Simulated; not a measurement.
# The hydrogen on a lattice site H_Cl in NaCl (Fm-3m) at charge −1

Wanted: the geometry of H_Cl at charge −1 in NaCl (Fm-3m), and the states that it brings. We take a cell of 54 host atoms with 1 Cl taken out and 1 H put in.

Calculated with an electronic-structure code; plane-wave PAW DFT, PBEsol and r2SCAN; relaxation and single points of a defect supercell at fixed charge in a uniform background.

## 1. Set-up

The cell holds 54 atoms: 27 Na, 26 Cl and 1 H. Cell: a = 11.883 Å, b = 11.883 Å, c = 11.883 Å, α = 60.0°, β = 60.0°, γ = 60.0°. It derives from NaCl (space group Fm-3m). Nearest the centre at fractional (0.500, 0.500, 0.500): H28 at 0.00 Å, Na51 at 2.80 Å, Na47 at 2.80 Å, Na35 at 2.80 Å, Na45 at 2.80 Å, Na29 at 2.80 Å, Na33 at 2.80 Å, Cl10 at 3.96 Å. The cell carries charge −1.

As a file:

```xyz
54
Lattice="0.0000 8.4029 8.4029 8.4029 0.0000 8.4029 8.4029 8.4029 0.0000" Properties=species:S:1:pos:R:3 pbc="T T T"
Na    0.0000    0.0000    0.0000
Cl    2.8010    2.8010    2.8010
Na    2.8010    2.8010    0.0000
Cl    5.6019    5.6019    2.8010
Na    5.6019    5.6019    0.0000
Cl    8.4029    8.4029    2.8010
Na    2.8010    0.0000    2.8010
Cl    5.6019    2.8010    5.6019
Na    5.6019    2.8010    2.8010
Cl    8.4029    5.6019    5.6019
Na    8.4029    5.6019    2.8010
Cl   11.2038    8.4029    5.6019
Na    5.6019    0.0000    5.6019
Cl    8.4029    2.8010    8.4029
Na    8.4029    2.8010    5.6019
Cl   11.2038    5.6019    8.4029
Na   11.2038    5.6019    5.6019
Cl   14.0048    8.4029    8.4029
Na    0.0000    2.8010    2.8010
Cl    2.8010    5.6019    5.6019
Na    2.8010    5.6019    2.8010
Cl    5.6019    8.4029    5.6019
Na    5.6019    8.4029    2.8010
Cl    8.4029   11.2038    5.6019
Na    2.8010    2.8010    5.6019
Cl    5.6019    5.6019    8.4029
Na    5.6019    5.6019    5.6019
H     8.4029    8.4029    8.4029
Na    8.4029    8.4029    5.6019
Cl   11.2038   11.2038    8.4029
Na    5.6019    2.8010    8.4029
Cl    8.4029    5.6019   11.2038
Na    8.4029    5.6019    8.4029
Cl   11.2038    8.4029   11.2038
Na   11.2038    8.4029    8.4029
Cl   14.0048   11.2038   11.2038
Na    0.0000    5.6019    5.6019
Cl    2.8010    8.4029    8.4029
Na    2.8010    8.4029    5.6019
Cl    5.6019   11.2038    8.4029
Na    5.6019   11.2038    5.6019
Cl    8.4029   14.0048    8.4029
Na    2.8010    5.6019    8.4029
Cl    5.6019    8.4029   11.2038
Na    5.6019    8.4029    8.4029
Cl    8.4029   11.2038   11.2038
Na    8.4029   11.2038    8.4029
Cl   11.2038   14.0048   11.2038
Na    5.6019    5.6019   11.2038
Cl    8.4029    8.4029   14.0048
Na    8.4029    8.4029   11.2038
Cl   11.2038   11.2038   14.0048
Na   11.2038   11.2038   11.2038
Cl   14.0048   14.0048   14.0048
```

Screening for the image-charge correction: ε∞ = 2.56, ε0 = 6.02, from a response run on this crystal (DFPT, PBEsol) at that run's own cell.

The cell's shortest repeat is 11.9 Å.

The run is spin-polarised, with the moment locked to 1 μB.

## 2. Relaxation, PBEsol

Random displacements of about 0.05 Å break the site symmetry at the start, so that the relaxation can reach a distorted minimum if there is one. Forces are taken at one point at (¼, ¼, ¼). The cell holds 1 electron more than the neutral one, with a uniform background that keeps it neutral on the whole. The electron count is odd, so at least one spin is unpaired; this run locks the moment at 1 μB.

qm1_M1.relax/input.yaml

```yaml
crystal:
  lattice:
    - [0.0, 2.80096063, 2.80096063]
    - [2.80096063, 0.0, 2.80096063]
    - [2.80096063, 2.80096063, 0.0]
  atoms:
    - { symbol: Na, position: [0.0, 0.0, 0.0] }
    - { symbol: Cl, position: [0.5, 0.5, 0.5] }
  supercell: [3, 3, 3]
  defects: [{ substitution: { at: 27, symbol: H } }]
total_charge: -1
basis:
  ecutwfc: 420
  xc_grid: 2
hamiltonian:
  xc: pbesol
  pseudopotentials: { kind: paw, paw: { folder: soft_1 }, xc_functional: pbe }
kpoints:
  mp_grid: { grid: [1, 1, 1], shift: [0.25, 0.25, 0.25] }
magnetization:
  spin_polarized: true
  initial_magnetization: 1
  spin_locking: { lock_magnetization: hard }
scf:
  occupations: { method: fixed }
  max_iter: 60
output:
  forces: true
  charged_corrections: { epsilon: 2.56, static_epsilon: 6.02 }
relax:
  f_tol: 0.02
  max_steps: 80
  random_displacement: { amplitude: 0.05, seed: 4404 }
checkpoint:
  write: "../qm1_M1.relax.run"
  compress: false
  write_wavefunctions: true
  write_every: 100000
```

Command:

```sh
dft run input.yaml --threads 4 --pin off --max-ram 7536MiB --backend cpu --events-out ev --progress --plain --runs-dir out
```

Numbers of over 12 decimals in the logs are rounded to 6 here.

The log of the run:

```text
[... repeated set-up lines and file paths are left out, and long positions are rounded to six places ...]
Engine: dft, aarch64-unknown-linux-gnu
Pseudopotentials: kind: paw
Pseudopotential: Na, paw, valence charge 9, recommended cutoff 420 eV (normal), soft_1/Na.paw
Pseudopotential: Cl, paw, valence charge 7, recommended cutoff 420 eV (normal), soft_1/Cl.paw
Pseudopotential: H, paw, valence charge 1, recommended cutoff 420 eV (normal), soft_1/H.paw
Functional definition: PBEsol
  exchange = pbesol_x
  correlation = pbesol_c
Crystal: 54 atoms, lattice volume = 1186.628 Å³
Basis set: ecut = 420 eV, 23289 PW (Γ), exchange–correlation on 160×160×160 points (8 copies of the dense FFT grid, shifted against one another)
Bands: 268, of which v1, the nominal top of the filled ones, is band 214 counted from 1 (213 counted from 0)
Symmetry: 1 space group operations
k-points: 1
Non-local potential: Na, projectors of the file, l = 0: 3, l = 1: 2, l = 2: 1
Non-local potential: Cl, projectors of the file, l = 0: 2, l = 1: 2, l = 2: 1
Non-local potential: H, projectors of the file, l = 0: 2, l = 1: 1
PAW form: soft (Blöchl's): semilocal exchange-correlation on the pseudo side does not see the compensation charge
PAW frozen core: Na, regenerated for the run's functional, and the local potential with it (the file was generated under x = pbe(κ = 0.804, μ = 0.219515), c = pbe(β = 0.066725))
PAW frozen core: Cl, regenerated for the run's functional, and the local potential with it (the file was generated under x = pbe(κ = 0.804, μ = 0.219515), c = pbe(β = 0.066725))
PAW one-centre angular grid: Na, 110 points (default); XC on 64 Gauss nodes
PAW one-centre angular grid: Cl, 110 points (default); XC on 64 Gauss nodes
PAW one-centre angular grid: H, 110 points (default); XC on 64 Gauss nodes
Initial density: superposition of atomic densities (chi_scale 0.1, normalization cell, long waves kept (reshape's long-wave potential 0.25 eV rms))
Starting moments: Σ|m| = 1 μB on 54 of 54 sites
Initial wavefunctions: pseudopotential atomic-orbital guess
Functional: x = pbesol(κ = 0.804, μ = 0.123457), c = pbesol(β = 0.046)
SCF iter   1: F=—  HF=-67558.530896 eV  |F-HF|=—  |Δ(HF+E_count)|=         —  Δρ=3.62e-2 (↑3.42e-2 ↓3.62e-2)  dr2=5.63e1  dr2_m=1.84e-2  M=1.000 μB ∫|m|=1.000 μB  β_m=0.30  ethr=3.10e-3  ⟨swp⟩=5.0  Hψ=1472  notcnv=0  defer=102
preconditioner: auto → Resta (q_TF=auto, 2.301 Å⁻¹)  ε∞=3.5  [insulator: Δε(μ)=0.539 eV  Ē_g=8.520 eV  n_scr=258 (ndim 8)  ℏωp=13.6 eV  f_vac=0.000  ε∞_Penn≈3.5]
spin=Collinear: Resta preconditioning applied to the charge; magnetization (m = ρ↑ − ρ↓) channel mixes plain (no charge-response kernel on spin).
SCF iter   2: F=—  HF=-67542.432914 eV  |F-HF|=—  |Δ(HF+E_count)|=    1.61e1  Δρ=2.12e-2 (↑1.98e-2 ↓2.12e-2)  dr2=2.20e1  dr2_m=8.84e-3  M=1.000 μB ∫|m|=1.002 μB  β_m=0.52  ethr=3.10e-3  ⟨swp⟩=3.0  Hψ=959  notcnv=0  defer=102
SCF iter   3: F=—  HF=-67532.823708 eV  |F-HF|=—  |Δ(HF+E_count)|=    9.61e0  Δρ=4.32e-3 (↑4.23e-3 ↓4.32e-3)  dr2=1.17e0  dr2_m=6.54e-4  M=1.000 μB ∫|m|=1.021 μB  β_m=0.76  ethr=3.10e-3  ⟨swp⟩=3.0  Hψ=961  notcnv=0  defer=101
SCF iter   4: F=—  HF=-67532.392683 eV  |F-HF|=—  |Δ(HF+E_count)|=   4.31e-1  Δρ=7.33e-4 (↑7.33e-4 ↓7.30e-4)  dr2=3.42e-2  dr2_m=7.23e-5  M=1.000 μB ∫|m|=1.036 μB  β_m=0.84  ethr=2.74e-4  ⟨swp⟩=4.5  Hψ=1011  notcnv=0  defer=104
SCF iter   5: F=—  HF=-67532.400209 eV  |F-HF|=—  |Δ(HF+E_count)|=   7.53e-3  Δρ=3.65e-4 (↑3.52e-4 ↓3.65e-4)  dr2=4.06e-3  dr2_m=4.14e-6  M=1.000 μB ∫|m|=1.038 μB  β_m=0.85  ethr=8.01e-6  ⟨swp⟩=3.0  Hψ=1003  notcnv=0  defer=105
SCF iter   6: F=—  HF=-67532.403307 eV  |F-HF|=—  |Δ(HF+E_count)|=   3.10e-3  Δρ=7.23e-5 (↑7.12e-5 ↓7.23e-5)  dr2=3.41e-4  dr2_m=4.70e-7  M=1.000 μB ∫|m|=1.038 μB  β_m=0.92  ethr=9.51e-7  ⟨swp⟩=2.0  Hψ=864  notcnv=0  defer=105
SCF iter   7: F=—  HF=-67532.403698 eV  |F-HF|=—  |Δ(HF+E_count)|=   3.90e-4  Δρ=1.62e-5 (↑1.58e-5 ↓1.62e-5)  dr2=1.03e-5  dr2_m=2.33e-8  M=1.000 μB ∫|m|=1.038 μB  β_m=0.96  ethr=7.98e-8  ⟨swp⟩=2.0  Hψ=646  notcnv=0  defer=105
SCF iter   8: F=-67532.403715 eV  HF=-67532.403715 eV  |F-HF|=4.16e-8  |Δ(HF+E_count)|=   1.73e-5  Δρ=3.59e-6 (↑3.59e-6 ↓3.59e-6)  dr2=6.13e-7  dr2_m=4.42e-10  M=1.000 μB ∫|m|=1.038 μB  ethr=2.34e-9  ⟨swp⟩=4.5  Hψ=1558  notcnv=0
SCF 1 converged in 8 iterations: F = -67532.403715 eV  dr2 = 6.13e-7
  greatest PAW one-centre occupation: 0.999 electrons in one spin orbital (limit 2), on the Na atom at site 14 (counted from 0), in its partial waves of l = 0
relax step   1: F+E_penalty+E_count = -67532.40371523 eV  Δ(F+E_penalty+E_count) = +0.000e0 eV  max|allowed force component| = 2.293e-1 eV/Å  Δτ_max = 0.0000 Å  (8 SCF iters, dr2 threshold 1.00e-5 eV, accepted)
[... the SCF cycles and remarks between the steps are left out from here to the last step ...]
relax step   2: F+E_penalty+E_count = -67532.56836261 eV  Δ(F+E_penalty+E_count) = -1.646e-1 eV  max|allowed force component| = 8.476e-2 eV/Å  Δτ_max = 0.1497 Å  (7 SCF iters, dr2 threshold 3.29e-6 eV, accepted)
relax step   3: F+E_penalty+E_count = -67532.59722431 eV  Δ(F+E_penalty+E_count) = -2.886e-2 eV  max|allowed force component| = 7.301e-3 eV/Å  Δτ_max = 0.0486 Å  (6 SCF iters, dr2 threshold 4.49e-7 eV, accepted)
iter 1 solved again at ethr=7.45e-11 eV; its pass at ethr=3.10e-3 eV (dr2=3.18e-7 eV) is discarded
SCF iter   1: F=—  HF=-67532.597224 eV  |F-HF|=—  |Δ(HF+E_count)|=         —  Δρ=2.19e-6 (↑2.19e-6 ↓2.16e-6)  dr2=3.18e-7  dr2_m=9.68e-11  M=1.000 μB ∫|m|=1.038 μB  β_m=0.30  ethr=7.45e-11  ⟨swp⟩=1.0  Hψ=1428  notcnv=0  defer=101
SCF iter   2: F=—  HF=-67532.597224 eV  |F-HF|=—  |Δ(HF+E_count)|=  3.20e-10  Δρ=1.48e-6 (↑1.48e-6 ↓1.48e-6)  dr2=1.73e-7  dr2_m=4.02e-11  M=1.000 μB ∫|m|=1.038 μB  β_m=0.65  ethr=7.44e-11  ⟨swp⟩=1.5  Hψ=552  notcnv=0  defer=101
SCF iter   3: F=-67532.597224 eV  HF=-67532.597224 eV  |F-HF|=4.25e-9  |Δ(HF+E_count)|=   4.44e-8  Δρ=3.67e-7 (↑3.49e-7 ↓3.67e-7)  dr2=1.28e-8  dr2_m=1.76e-11  M=1.000 μB ∫|m|=1.038 μB  ethr=2.34e-11  ⟨swp⟩=4.0  Hψ=1516  notcnv=0
SCF 4 converged in 3 iterations: F = -67532.597224 eV  dr2 = 1.28e-8
relax step   4: F+E_penalty+E_count = -67532.59722439 eV  Δ(F+E_penalty+E_count) = -8.015e-8 eV  max|allowed force component| = 7.229e-3 eV/Å  Δτ_max = 0.0000 Å  (3 SCF iters, accepted)
NSCF: frozen V_eff on 1 k-points
the band table was solved once a step of the walk had ended and its energy, with any forces and stress, was formed, with the checks that follow a solve (2662 applications of the Hamiltonian). They found nothing against the state; [...]
SCF converged after 3 iterations
Magnetization: 1.0000 μB (214.0000 up, 213.0000 down)
Absolute magnetization: 1.0380 μB (∫|ρ↑−ρ↓|, with the PAW one-centre terms)
Spin contamination: 0.0003 ħ² per cell (⟨S²⟩ above its minimum at these occupations)
Per-site moments (μB) at R_I (Å): [(0.00940699, 1.164924), (0.0034761, 1.153661), (0.00727516, 1.151994), [... 51 left out ...]
Free energy (F): -67532.597224 eV
Harris-Foulkes:  -67532.597224 eV  (|F-HF|=4.25e-9)
Internal energy: -67532.597224 eV  (E = F + TS)
E sigma→0 (E₀):  -67532.597224 eV
Fermi energy:    6.247634 (↑ 6.247634, ↓ 2.221548) eV
--- Per-component energies (eV) ---
  E_band       = -6313.970347
  E_kinetic    = 7069.150275
  E_local      = -45123.717847  (includes V_loc(G=0)·N_el)
  E_nonlocal   = 8352.247372
  E_hartree    = 15220.938947
  E_xc         = -3782.925665
  E_vxc        = -4332.663643  (∫ρ·V_xc dr)
  E_paw        = -24338.632759  (= ΣΔE_a)
  E_vpaw       = -2720.867733  (= ΣTr[D̂ρ^β])
  E_aug_tail   = 0.002714  (compensation charges beyond the density's cutoff)
  E_ewald      = -24933.176233
  E_core_change = 3.515970  (= ΣΔE_core)
  E_smearing   = -0.000000  (= −TS)
  E_closure    = 0.000000  (closes the sum)
  E_deformation_potential = -10.051703  (in the stress; not in F)
  Σ components = -67532.597224   (vs F -67532.597224, Δ=0.00e0)
--- Forces (eV/Å), atoms counted from 1 ---
  atom   1  Na    -0.00488432    -0.00303972    -0.00096530
  atom   2  Cl     0.00198793    -0.00040809     0.00236888
  [... 9 atoms left out ...]
  atom  12  Cl     0.00286897    -0.00006512    -0.00211987
  [... 15 atoms left out ...]
  atom  28  H      0.00098806    -0.00210471     0.00722666
  atom  29  Na    -0.00215484    -0.00328142     0.00003588
  atom  30  Cl     0.00056783     0.00112134     0.00210193
  [... 1 atom left out ...]
  atom  32  Cl    -0.00032949    -0.00011643     0.00021029
  atom  33  Na    -0.00013873     0.00302032    -0.00129745
  [... 1 atom left out ...]
  atom  35  Na    -0.00569887     0.00071814     0.00021580
  [... 9 atoms left out ...]
  atom  45  Na    -0.00143399    -0.00207508    -0.00136697
  [... 1 atom left out ...]
  atom  47  Na     0.00182672    -0.00574247     0.00384083
  [... 3 atoms left out ...]
  atom  51  Na     0.00034465     0.00320250    -0.00354166
  [... 3 atoms left out ...]
  max |Σ_I F_I| component: 1.44e-4 eV/Å
--- Charged-cell corrections in eV (Makov–Payne, q = -1.000 e, ε = 6.020) ---
  F (periodic)     = -67532.597224  (uncorrected; the corrections below are reported, never added to it)
  E_corr1          = +0.326282  (monopole, q²α_M/2εL)
  F Makov-Payne    = -67532.270942  (F + E_corr1; no measured alignment; for a localised charge, not one spread in a band: unchecked)
  no potential alignment in this run, which stands beside a crystal: run the host's input off dft write-host-input, and read the two finished runs by dft place-levels (neither reads a slab, a wire or a sheet, whose cell leaves a vacuum)
--- Band table (eV) ---
  k-point 0 ↑: bands = ["-47.6365", "-47.6335", "-47.6294", "-47.6286", [... 260 left out ...] "10.7910", "10.7987", "10.7999", "10.8386"]
  k-point 0 ↓: bands = ["-47.6343", "-47.6313", "-47.6273", "-47.6265", [... 260 left out ...] "10.8600", "10.8690", "10.8701", "10.9048"]
--- Relaxed structure (4 steps of the walk, 4 accepted, 0 SCFs on fresh bases) ---
  F+E_penalty+E_count = -67532.59722439 eV   max|allowed force component| = 7.229e-3 eV/Å
  atoms:
    - { symbol: Na, position: [0.000373, -0.000366, 0.000473] }
    - { symbol: Cl, position: [0.167074, 0.166058, 0.166796] }
    [... 9 atoms left out ...]
    - { symbol: Cl, position: [0.169198, 0.499393, 0.831194] }
    [... 15 atoms left out ...]
    - { symbol: H, position: [0.499851, 0.497989, 0.500555] }
    - { symbol: Na, position: [0.341452, 0.340345, 0.658943] }
    - { symbol: Cl, position: [0.500189, 0.499153, 0.831342] }
    [... 1 atom left out ...]
    - { symbol: Cl, position: [0.500310, 0.830655, 0.168758] }
    - { symbol: Na, position: [0.340615, 0.658891, 0.340364] }
    [... 1 atom left out ...]
    - { symbol: Na, position: [0.340548, 0.659295, 0.659963] }
    [... 9 atoms left out ...]
    - { symbol: Na, position: [0.659081, 0.340412, 0.341141] }
    [... 1 atom left out ...]
    - { symbol: Na, position: [0.660258, 0.339356, 0.660173] }
    [... 3 atoms left out ...]
    - { symbol: Na, position: [0.660199, 0.659343, 0.340199] }
    [... 3 atoms left out ...]
```

The job ended after 89 s (4 threads of Arm Neoverse V2, shared host; peak memory 3.3 GiB).

Relaxation path:

```
step  energy less that of the first step (eV)  largest force component (eV/Å)
   1                                   0.0000                          0.2293
   2                                  -0.1646                          0.0848
   3                                  -0.1935                          0.0073
   4                                  -0.1935                          0.0072
```

The atoms that moved most (Å, from the sites as typed, ahead of the random displacement, the mean shift of all atoms taken out):

```
atom      dx      dy      dz  length
Na45   0.130  -0.002  -0.002   0.130
Na29  -0.001   0.000   0.130   0.130
Na33  -0.002   0.117  -0.002   0.117
Na35  -0.114   0.001   0.001   0.114
Na51   0.001   0.000  -0.113   0.113
Na47   0.001  -0.112  -0.001   0.112
Cl38   0.031   0.001   0.001   0.031
 Cl6   0.002   0.002   0.029   0.029
```

The largest force component ends at 0.0072 eV/Å, within the tolerance of 0.02 eV/Å. The energy fell by 0.19 eV, counted from the randomly displaced start.

Neighbours of H28 at the end:

```
atom  distance (Å)
Na29         2.656
Na45         2.664
Na33         2.684
Na47         2.689
Na35         2.695
Na51         2.703
Cl22         3.920
Cl10         3.925
Cl24         3.926
Cl12         3.929
Cl26         3.931
Cl40         3.931
Cl30         3.940
Cl44         3.944
Cl16         3.944
Cl46         3.944
```

(Part 1 of 2 ends here.)

[Logs are printed without paths, hosts, clocks, repeated set-up lines and the standing remarks that a program may print on its own settings, such as how far it seeks lower states.]

[Hosts, paths, dates, database ids (printed as entryN), source tags and the programs' standing remarks are cut or masked in the printed files.]

[A defect's name tells the site on which it was built; relaxed atoms can leave that site.]

[For some hosts the program warned that the k-mesh of the response run may be too coarse for force constants and the static dielectric constant; such warnings are not shown here.]
